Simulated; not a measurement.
Entries from a set of simulations; values are calculated unless marked as measured.

```cif
data_nih
_symmetry_space_group_name_H-M 'Fm-3m'
_symmetry_Int_Tables_number 225
_cell_length_a 3.6699
_cell_length_b 3.6699
_cell_length_c 3.6699
_cell_angle_alpha 90.000
_cell_angle_beta 90.000
_cell_angle_gamma 90.000
_cell_volume 49.43
loop_
_atom_site_label
_atom_site_type_symbol
_atom_site_symmetry_multiplicity
_atom_site_Wyckoff_symbol
_atom_site_fract_x
_atom_site_fract_y
_atom_site_fract_z
_atom_site_occupancy
Ni1 Ni 4 a 0.00000 0.00000 0.00000 1
H1 H 4 b 0.50000 0.00000 0.00000 1
_calc_subject 'Lattice dynamics of NiH (Fm-3m)'
_calc_method 'DFT PBEsol, scalar-relativistic, plane waves, PAW; PAW set soft_1'
_calc_program 'unnamed code'
_calc_settings_of_one_run 'cutoff 420 eV, 20×20×20 k-mesh, 4×4×4 q-mesh, Methfessel-Paxton occupations, smearing width 0.2 eV, PAW set soft 1'
_calc_cost '2 runs, 5.2 min in all on 4 threads of Arm Neoverse V1, shared host (the runs of this entry)'
_calc_notes 'This run has no spin polarisation, although Ni can carry a moment. With no gap, or one that is small against the smearing, the frequencies hang on the k mesh and the smearing, most of all near Kohn anomalies. The phonon runs are without spin polarisation, although the cell has an odd electron count. The PAW files were made for PBE and serve the other functionals too. These are harmonic frequencies at zero temperature: anharmonic shifts, linewidths and thermal expansion are left out.'
_calc_space_group_within_0p01_a 'Fm-3m'
_calc_volume_per_atom '6.18 Å³'
_calc_electronic_character 'no gap on this mesh'
_calc_highest_optical_mode_at_the_zone_centre_no_lo_to_term '594 cm⁻¹'
_calc_lowest_optical_zone_centre_mode '594 cm⁻¹'
_calc_lowest_mode_on_the_q_mesh_acoustic_modes_at_gamma_apart '107 cm⁻¹'
_calc_highest_frequency_on_the_path_or_at_a_solved_wavevector '975 cm⁻¹'
_calc_zero_point_energy_per_atom '86.0 meV'
_calc_heat_capacity_at_300_k '16.5 J/(mol atoms K)'
_calc_vibrational_entropy_at_300_k '16.5 J/(mol atoms K)'
_calc_debye_temperature_second_moment '1006 K'
_calc_imaginary_modes_on_the_4x4x4_q_mesh 'none'
```

[Logs are printed without paths, hosts, clocks, repeated set-up lines and the standing remarks that a program may print on its own settings, such as how far it seeks lower states.]

[Hosts, paths, dates, database ids (printed as entryN), source tags and the programs' standing remarks are cut or masked in the printed files.]
